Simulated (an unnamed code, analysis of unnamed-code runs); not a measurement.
# YPO4 (I4_1/amd), nudged elastic band: V_O hop (2.6 Å) (q = +2), part 2 of 2

Wanted: path and barrier of a jump of O in YPO4 (I4_1/amd) at charge +2. The case: V_O hop (2.6 Å), in a cell of 48 host atoms with 1 O taken out.

unnamed code; plane-wave PAW DFT, PBEsol; nudged elastic band between two relaxed defect structures at fixed charge in a uniform background.

So far, barrier forward (eV): step 4 (nudged elastic band, charge +2) 1.46.

## (5) Single point at the top of the path, PBEsol

A single point at the top of the band gives the levels near the gap and the populations there.

This step: plane-wave PAW DFT, PBEsol; single point of a defect supercell on a structure of the PBEsol path.

qp2_c48k1s.top.probe/input.yaml reads:

```yaml
crystal:
  lattice:
    - [0.0, 6.89167275, 6.00136915]
    - [6.89167275, 0.0, 6.00136915]
    - [6.89167275, 6.89167275, 0.0]
  atoms:
    - { symbol: "Y", position: [0.00524286, -0.01534676, -0.00069204] }
    - { symbol: "Y", position: [0.25168683, 0.24957215, 0.26049613] }
    - { symbol: "Y", position: [0.49442025, 0.49723963, 0.5154272] }
    - { symbol: "Y", position: [0.74079494, 0.76239961, 0.74253993] }
    - { symbol: "Y", position: [0.12628451, 0.63952552, 0.85919082] }
    - { symbol: "Y", position: [0.37265846, 0.87383108, 0.13145716] }
    - { symbol: "Y", position: [0.61931261, 0.10763727, 0.37877725] }
    - { symbol: "Y", position: [0.8728705, 0.37370317, 0.63278085] }
    - { symbol: P, position: [0.12180884, 0.62495221, 0.38192652] }
    - { symbol: P, position: [0.37297681, 0.87338411, 0.62294841] }
    - { symbol: P, position: [0.62423222, 0.12207155, 0.88214154] }
    - { symbol: P, position: [0.87365287, 0.37335592, 0.08788171] }
    - { symbol: P, position: [-0.00768113, 0.01189321, 0.49450922] }
    - { symbol: P, position: [0.25289136, 0.24300827, 0.75394473] }
    - { symbol: P, position: [0.49289797, 0.5041888, 0.00342796] }
    - { symbol: P, position: [0.75356411, 0.73542418, 0.2519193] }
[... 27 atom lines left out ...]
    - { symbol: O, position: [0.24099842, 0.40610406, 0.7760116] }
    - { symbol: O, position: [0.48830765, 0.67403507, 0.00574761] }
    - { symbol: O, position: [0.74205502, 0.90837945, 0.25512831] }
    - { symbol: O, position: [0.99148155, 0.17324363, 0.50795436] }
total_charge: 2
basis:
  ecutwfc: 420
  xc_grid: 2
hamiltonian:
  xc: pbesol
kpoints:
  mp_grid: { grid: [1, 1, 1], shift: [0.25, 0.25, 0.25] }
scf:
  occupations: { method: fixed }
  max_iter: 120
output:
  forces: true
  eigenvalues: true
  eigenstates: { localisation: true }
  populations: true
  write_density: true
  write_potential: true
  volumetric_format: npy
  elf: true
checkpoint:
  write: "../qp2_c48k1s.top.probe.run"
  compress: false
  write_wavefunctions: false
  write_every: 100000
```

Started as:

```sh
$ dft run input.yaml --threads 8 --pin off --max-ram 14131MiB --backend cpu --events-out ev --progress --plain --runs-dir out
```

The job ended after 6.4 s (8 threads of Arm Neoverse V2, shared host; peak memory 1 GiB; 44 s of CPU time).

Read from the output:

```
free energy : -53748.2489 eV
```

States next to the filling edge at the first k-point, on the run's own zero (eigenstates.tsv). The participation number counts the atoms that a state is spread over, of 47; bands count from 0.

```tsv
spin	band	energy (eV)	occupation	participation	largest share on	share
both	150	6.258	2.00	20.0	O23	0.10
both	151	6.304	2.00	24.6	O40	0.06
both	152	6.390	2.00	17.5	O42	0.11
both	153	6.426	2.00	19.7	O26	0.08
both	154	6.557	2.00	13.7	O26	0.11
both	155	6.615	2.00	24.9	O24	0.06
both	156	9.924	0.00	6.0	P12	0.34
both	157	10.349	0.00	4.7	P12	0.39
both	158	11.976	0.00	12.0	Y7	0.19
both	159	12.293	0.00	11.4	Y5	0.19
both	160	12.643	0.00	8.1	Y5	0.27
```

Under PBEsol at one point at (¼, ¼, ¼), the highest filled state is spread over 25 of 47 atoms, and the lowest empty one, 3.31 eV above it, is spread over 6 of 47 atoms.

Löwdin populations of the atoms near the centre, and their excess over far atoms of the same element, which can also hold differences between inequivalent host sites (the log counts sites from 0):

```tsv
atom	distance from the centre (Å)	electrons	excess
O36	0.25	6.657	-0.045
P12	1.23	2.951	0.103
O43	2.34	6.625	-0.077
O27	2.35	6.628	-0.074
O35	2.90	6.701	-0.001
O20	2.94	6.706	0.004
O31	2.95	6.699	-0.003
O47	2.96	6.704	0.002
```

Electrostatic potential energy in the bc plane at fractional x = 0.876, through the centre, with atoms of Y and P and O within 0.45 Å of it. With pseudopotentials it is smooth inside the atoms' cores, unlike the true potential.

Ten even steps from '0' (-43 eV) to '9' (14 eV), each cell a mean:
```
88889999988630269999999999
98889999999861027999999999
97689999999995226999999999
98668999999999878999999999
99988998899999998889999999
99999887778999998878899999
99999874235799998777889999
99999872001479999876788999
89999984000058988887788888
78899997300027885688888888
66899999742137897579999987
35789999987668899889999974
23789999999888999999999984
54799999999999999999999998
98999999999999999999999999
99999999999999999999999999
99999998557999999899999999
99999998302699998888999999
99999988500389998777899999
99986776422389999756889989
88862143001589999622688888
77872002000168999842378877
66887323300048999985579887
77789878852235899999999988
```
Columns run along b (9.1 Å; values clipped at the 3rd and 97th percentile), rows up along c (9.7 Å). Atoms in or near the plane, at fractional coordinates: Y at (0.37, 0.63), P at (0.37, 0.09), O at (0.02, 0.49), O at (0.21, 0.11), O at (0.73, 0.08), O at (0.37, 0.24), O at (0.54, 0.92).

Valence density in the bc plane at fractional x = 0.876, through the centre, with atoms of Y and P and O within 0.45 Å of it. It is the smooth field of the valence electrons, not physical close to the nuclei.

Ten steps, logarithmic in the rise over the least value, from '0' (0.0 e/Å³) to '9' (6.7 e/Å³), each cell a mean:
```
33321122223589863101121112
45431000011469985200000012
46653100000147886310000002
35665310000013565311000001
13555321100001233221111000
01233333431000012232233210
00112246765311112334333321
10111246887632233334433332
21222236888853355543333333
33233334688864357753222334
54334433367764346764212356
76433332224443224554211367
88632222101222211232101257
77642111000123321111000135
45432111110123432100000012
12221123432112333110000000
00110135776311233221111000
00111135899731123332222210
01233334799852123444333321
11356654578753124666433332
22368976456653113688643333
43358997523442112588853234
44336887643554211357763224
44322455545676531124443223
```
Columns run along b (9.1 Å), rows up along c (9.7 Å). Atoms in or near the plane, at fractional coordinates: Y at (0.37, 0.63), P at (0.37, 0.09), O at (0.02, 0.49), O at (0.21, 0.11), O at (0.73, 0.08), O at (0.37, 0.24), O at (0.54, 0.92).

ELF in the bc plane at fractional x = 0.876, through the centre, with atoms of Y and P and O within 0.45 Å of it. It is the smooth field of the valence electrons, not physical close to the nuclei.

Ten even steps from '_' (0.01) to '@' (0.87), each cell a mean:
```
::::..____..==++--::--##%%##%%@@**..__::==++--____..
****++--..__________..++%%**++%%@@++______________--
%%@@@@%%++..__________::##@@%%@@@@**..____________==
**@@@@@@%%==____________..**@@@@%%==..____________..
::**%%@@%%==..______________::----..____..--::______
__..==****::..::--::________________....::==++--..__
______....__--%%@@%%**::____....__..----::--**++--..
____________--@@@@%%@@##::..==++--..::--::..--====::
....::--==::..##@@****@@**..++%%%%**::..::....::::::
--::--++##**--::%%@@%%@@@@::==%%@@@@##--______..::--
##++--==**%%##::::##@@@@%%--..**@@@@@@##::__..==**##
%%%%++--==**##++....--==--..__::**%%@@%%==__..++%%%%
%%%%%%==..::====..______......__..==**++--____==%%@@
@@@@%%++..____________..==**++--..__......____..**%%
%%%%%%++..____....____..==####**--______________::++
--==++--____--####**--__..==****==::______________..
____________++@@@@@@%%++__..::----::..__......______
____....____--%%@@**%%@@++____..::::::::::--==--..__
__..++**++--::++%%**++@@@@::__..--****==::--++++--..
__..##@@@@%%++==**%%%%@@@@==__..++%%@@%%==..::==--..
____++@@%%##%%##::::**%%##==__..++%%%%%%%%==........
--..::##@@++**%%==____::--::____--%%%%##%%##::__..::
++==..--@@@@%%@@%%..__--++==::____++%%@@@@@@++....--
----..__--%%@@%%##====##@@%%##==..__==##%%%%++..__..
```
Columns run along b (9.1 Å), rows up along c (9.7 Å). Atoms in or near the plane, at fractional coordinates: Y at (0.37, 0.63), P at (0.37, 0.09), O at (0.02, 0.49), O at (0.21, 0.11), O at (0.73, 0.08), O at (0.37, 0.24), O at (0.54, 0.92).

The distance between the highest filled and the lowest empty level goes from 4.76 eV at the start to 3.31 eV at the top.

## (6) Results

| Quantity | Value |
| --- | --- |
| barrier forward | 1.46 eV |
| barrier backward | 1.47 eV |
| end less start | -0.01 eV |
| hop length | 2.79 Å |
| band iterations, as the log counts them | 14 |

In words: The top of the band lies 1.46 eV above the start and 1.47 eV above the end. With an assumed prefactor of 1e13 per second it gives one hop a second along this one path at about 570 K; whether such hops link up through the crystal wasn't checked. The order of the top as a saddle was not checked for all atoms, so a bent path could be lower. No image-charge correction is applied; it largely cancels along a path if the charge stays localised alike. Keep in mind: one k-point off the zone centre stands for the whole zone.

[Logs are printed without paths, hosts, clocks, repeated set-up lines and the standing remarks that a program may print on its own settings, such as how far it seeks lower states.]

[Hosts, paths, dates, database ids (printed as entryN), source tags and the programs' standing remarks are cut or masked in the printed files.]
